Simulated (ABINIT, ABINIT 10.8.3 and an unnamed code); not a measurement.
# HgS (Cinnabar): one GW calculation in two programs

Wanted: a cross-check of GW on HgS (Cinnabar) between programs and kinds of potentials.

Method: PBE and many-body steps on it, plane waves, in ABINIT 10.8.3 and the unnamed code.

This is a report of a sequence of runs, with most program output left out.

## (1) Starting point

The structure is trigonal, space group P3_221 (No. 154). The conventional cell has a = 4.145 Å, b = 4.145 Å, c = 9.496 Å, α = 90.00°, β = 90.00°, γ = 120.00°. Hg has 2 S at 2.37 Å nearest. Nearest to S lie 2 Hg at 2.37 Å. Farther neighbours and most contacts between anions are not listed.

The cell and positions come from the Crystallography Open Database and are kept as given unless a step says otherwise. Spin-orbit coupling is left out unless a step names it.

## (2) Empty states on the mesh, 3×3×2 mesh, 506 bands

This step: ABINIT 10.8.3; DFT, PBE, plane waves, norm-conserving pseudopotentials.

The sums over transitions need many empty states on a uniform mesh; this step solves for them.

File run.abi:

```
acell 3*1.0 Angstrom
rprim 
  4.145000000008 -0.000000000002 0.000000000000
  -2.072500000002 3.589675298694 0.000000000000
  0.000000000000 0.000000000000 9.496000000000
ntypat 2
znucl 80 16
natom 6
typat 1 1 1 2 2 2
xred 
  0.719800000000 0.000000000000 0.666666666667
  0.000000000000 0.719800000000 0.333333333333
  0.280200000000 0.280200000000 0.000000000000
  0.488900000000 0.000000000000 0.166666666667
  0.000000000000 0.488900000000 0.833333333333
  0.511100000000 0.511100000000 0.500000000000
pp_dirpath "pseudos"
pseudos "Hg.upf, S.upf"
ecut 29
ngkpt 3 3 2
nshiftk 1
shiftk 0 0 0
kptopt 1
chksymbreak 0
iscf -2
irdden 1
istwfk *1
nband 506
nbdbuf 46
tolwfr 1e-09
nstep 60
prtvol 0
indata_prefix "in"
outdata_prefix "out"
tmpdata_prefix "tmp"
```

Launch:

```
> OMP_NUM_THREADS=1 mpirun -n 8 abinit run.abi > log
```

Numbers from this step:

```yaml
gap: 1.441 eV
k_of_the_valence_top: 0, 0, 0
k_of_the_conduction_bottom: 0, 0, 0
least_direct_gap: 1.441 eV
k_points_computed: 6
lowest_point_of_the_top_converged_band_above_the_valence_top: 110.6524 eV
```

On this mesh the gap is 1.441 eV.

The density comes from a self-consistent run that is not shown.

## (3) Screening, 3×3×2 mesh, 211 bands, screening to 141.5 eV

The RPA dielectric matrix is built and inverted for each q.

This step: RPA screening on PBE, plane waves, norm-conserving pseudopotentials.

Changes to run.abi since step 2:

```diff
@@ -24,10 +24,11 @@
 chksymbreak 0
-iscf -2
-irdden 1
 istwfk *1
-nband 506
-nbdbuf 46
-tolwfr 1e-09
-nstep 60
-prtvol 0
+occopt 1
+irdwfk 1
+optdriver 3
+nband 211
+ecuteps 5.2
+inclvkb 2
+awtr 1
+symchi 1
 indata_prefix "in"
```

This step gave:

* ε∞ with local fields, on this mesh, along the program's q direction: 8.52
* the same without local fields: 9.900
* plasma frequency: 27.59 eV
* plane waves in the screening matrix: 493

Local fields lower ε∞ by 14 %. On a Γ-centred mesh this coarse the value itself is usually too large, while a short band sum pulls it down.

## (4) ABINIT, norm-conserving, Godby-Needs plasmon pole

The self-energy is evaluated for the states that the input lists, and the levels follow from it, in one-shot runs by the linearised quasiparticle equation.

This step: G0W0 on PBE, plane waves, norm-conserving pseudopotentials.

Changes to run.abi since step 3:

```diff
@@ -27,8 +27,15 @@
 irdwfk 1
-optdriver 3
+optdriver 4
 nband 211
+gwcalctyp 0
+ecutsigx 29
+symsigma 1
+nkptgw 1
+kptgw 
+  0.0000000000 0.0000000000 0.0000000000
+bdgw 
+  38 42
 ecuteps 5.2
-inclvkb 2
-awtr 1
-symchi 1
+irdscr 1
+ppmodel 1
 indata_prefix "in"
```

Numbers from this step:

| Quantity | Value |
| --- | --- |
| G0W0 gap on the points computed | 2.304 eV |
| starting gap on the mesh | 1.441 eV |
| k of the valence top | 0, 0, 0 |
| k of the conduction bottom | 0, 0, 0 |
| Z at the valence top | 0.789 |
| Z at the conduction bottom | 0.806 |
| least direct G0W0 gap on the computed points | 2.304 eV |

The gap on the mesh goes from 1.44 eV to 2.30 eV, a correction of +0.86 eV.

## (5) the unnamed code, norm-conserving, Godby-Needs plasmon pole

This step: unnamed code; G0W0 on PBE, plane waves, norm-conserving pseudopotentials.

G0W0 replaces the xc potential by the self-energy, built once from these orbitals. Only a window of levels is corrected, while the sums run over the empty bands that the input names.

File input.yaml:

```yaml
crystal:
  lattice:
    - [4.145, 0.0, 0.0]
    - [-2.0725, 3.5896752987, 0.0]
    - [0.0, 0.0, 9.496]
  atoms:
    - { symbol: Hg, position: [0.7198, 0.0, 0.6666666667] }
    - { symbol: Hg, position: [0.0, 0.7198, 0.3333333333] }
    - { symbol: Hg, position: [0.2802, 0.2802, 0.0] }
    - { symbol: S, position: [0.4889, 0.0, 0.1666666667] }
    - { symbol: S, position: [0.0, 0.4889, 0.8333333333] }
    - { symbol: S, position: [0.5111, 0.5111, 0.5] }
kpoints:
  mp_grid: { grid: [3, 3, 2] }
hamiltonian:
  xc: pbe
  pseudopotentials: { kind: nc, accuracy: standard }
scf:
  occupations: { method: fixed }
gw:
  n_empty_bands: 172
  ecut_chi: 141.5
  qp_bands: [v2, c2]
  qp_kpoints: [[0.0, 0.0, 0.0]]
  screening: { model: godby_needs }
  pair_densities: pseudo
  plasmon_pole_fit_frequency: 27.5895
basis:
  ecutwfc: 789.13
```

Launch:

```
> dft run input.yaml --threads 8 --pin off --max-ram 14745MiB --backend cpu --events-out ev --progress --plain --runs-dir out
```

The job ended after 21 s (8 threads; peak memory 2.5 GiB; 2.6 min of CPU time).

Numbers from this step:

```yaml
g0w0_gap_on_the_points_computed: 2.322 eV
starting_gap_on_the_mesh: 1.430 eV
z_at_the_valence_top: 0.7814
z_at_the_conduction_bottom: 0.7982
k_of_the_valence_top: 0, 0, 0
k_of_the_conduction_bottom: 0, 0, 0
gap_by_the_linearised_equation: 2.324 eV
```

Against G0W0 in ABINIT (3×3×2 mesh, 211 bands, screening to 141.5 eV, Godby-Needs plasmon pole), the gap moves by +0.018 eV.

## (6) the unnamed code, PAW, contour deformation

This step: G0W0 on PBE, plane waves, PAW.

Changes to input.yaml since step 5:

```diff
@@ -16,3 +16,2 @@
   xc: pbe
-  pseudopotentials: { kind: nc, accuracy: standard }
 scf:
@@ -24,6 +23,2 @@
   qp_kpoints: [[0.0, 0.0, 0.0]]
-  screening: { model: godby_needs }
-  pair_densities: pseudo
-  plasmon_pole_fit_frequency: 27.5895
-basis:
-  ecutwfc: 789.13
+  screening: { model: contour_deformation }
```

Run time: 25 s. Hardware: 8 threads; peak memory 1.4 GiB.

This step gave:

```
G0W0 gap on the points computed : 2.247 eV
starting gap on the mesh        : 1.438 eV
Z at the valence top            : 0.7435
Z at the conduction bottom      : 0.7721
k of the valence top            : 0, 0, 0
k of the conduction bottom      : 0, 0, 0
gap by the linearised equation  : 2.252 eV
```

Against G0W0 in ABINIT (3×3×2 mesh, 211 bands, screening to 141.5 eV, Godby-Needs plasmon pole), the gap moves by −0.057 eV.

## (7) the unnamed code, norm-conserving, contour deformation

This step: G0W0 on PBE, plane waves, norm-conserving pseudopotentials.

Changes to input.yaml since step 6:

```diff
@@ -16,2 +16,3 @@
   xc: pbe
+  pseudopotentials: { kind: nc, accuracy: standard }
 scf:
@@ -24 +25,4 @@
   screening: { model: contour_deformation }
+  pair_densities: pseudo
+basis:
+  ecutwfc: 789.13
```

Run time: 34 s. Hardware: 8 threads; peak memory 2.5 GiB.

Numbers from this step:

```
G0W0 gap on the points computed : 2.278 eV
starting gap on the mesh        : 1.430 eV
k of the valence top            : 0, 0, 0
k of the conduction bottom      : 0, 0, 0
gap by the linearised equation  : 2.284 eV
```

Against G0W0 in the unnamed code (3×3×2 mesh, 211 bands, screening to 141.5 eV, contour deformation), the gap moves by +0.031 eV.

## (8) The runs together

Times are wall times on the hardware named with each run, good to a factor of about two.

| run | mesh | bands | screening cutoff (eV) | DFT gap (eV) | gap on the mesh (eV) | direct (eV) | ε∞ used | time |
| --- | --- | --- | --- | --- | --- | --- | --- | --- |
| ABINIT, norm-conserving, Godby-Needs plasmon pole | 3×3×2 | 211 | 141.5 | 1.441 | 2.304 | 2.304 | 8.52 | - |
| unnamed code, norm-conserving, Godby-Needs plasmon pole | 3×3×2 | 211 | 141.5 | 1.430 | 2.322 | - | 8.70 | 21 s |
| unnamed code, PAW, contour deformation | 3×3×2 | 211 | 141.5 | 1.438 | 2.247 | - | 8.69 | 25 s |
| unnamed code, norm-conserving, contour deformation | 3×3×2 | 211 | 141.5 | 1.430 | 2.278 | - | 8.70 | 34 s |

## (9) What came out

```yaml
abinit_norm_conserving_godby_needs_plasmon_pole: 2.304 eV
dft_norm_conserving_godby_needs_plasmon_pole: 2.322 eV
dft_paw_contour_deformation: 2.247 eV
dft_norm_conserving_contour_deformation: 2.278 eV
known_limits: not at the basis limit; no spin-orbit coupling; coarse k mesh
```

**Reading.** The unnamed code, norm-conserving, Godby-Needs plasmon pole lies +0.018 eV from ABINIT, norm-conserving, Godby-Needs plasmon pole; the starts differ by −0.010 eV and the shifts by +0.029 eV. The unnamed code, PAW, contour deformation lies −0.057 eV from ABINIT, norm-conserving, Godby-Needs plasmon pole; the starts differ by −0.003 eV and the shifts by −0.054 eV. The unnamed code solves the quasiparticle equation for its root while ABINIT linearises it; linearised, the unnamed code gives 2.252 eV, −0.052 eV from ABINIT. The unnamed code, norm-conserving, contour deformation lies −0.026 eV from ABINIT, norm-conserving, Godby-Needs plasmon pole; the starts differ by −0.010 eV and the shifts by −0.015 eV. The unnamed code solves the quasiparticle equation for its root while ABINIT linearises it; linearised, the unnamed code gives 2.284 eV, −0.021 eV from ABINIT. Rows with PAW differ in potentials and in the treatment of core-valence exchange; only pairs with norm-conserving files and the same frequency model test the programs themselves. The unnamed code builds its density on the GW mesh itself and its time holds the whole chain; ABINIT read a density from a denser mesh. Bands and cutoff are finite, so the gap is not at the basis limit. The miss can reach some tenths of an eV and take either sign; the mesh is an error of its own. In the G0W0 runs levels were corrected at 1 k point alone, so a gap called «on the mesh» is the least over those, and an edge elsewhere would be missed. The 3×3×2 mesh is coarse for this cell (its supercell is 12 Å along the shortest edge). The RPA ε∞ on it, from the PBE start, is 8.40 and 9.29; such meshes misread the long-range screening, most where the gap is narrow. The many-body steps are scalar-relativistic: spin-orbit coupling is not in them.

[Paths, hosts, dates, memory and timing lines, banners, echoed tables and standing remarks are left out of the program output.]

[Logs are printed without paths, hosts, clocks, repeated set-up lines and the standing remarks that a program may print on its own settings, such as how far it seeks lower states.]

[Runs of the session that timed out or met a known fault of the program may be left out.]

[Hosts, paths, dates, database ids (printed as entryN), source tags and the programs' standing remarks are cut or masked in the printed files.]

[G0W0 gaps are taken among the corrected bands and points alone; a level outside them can change the order at an edge.]

[Where the unnamed code stands beside ABINIT at settings called matched, ABINIT's density can come from a denser mesh and the files from another edition; pairs whose starting gaps differed by over 0.03 eV were left out, so agreement reads better than it is.]
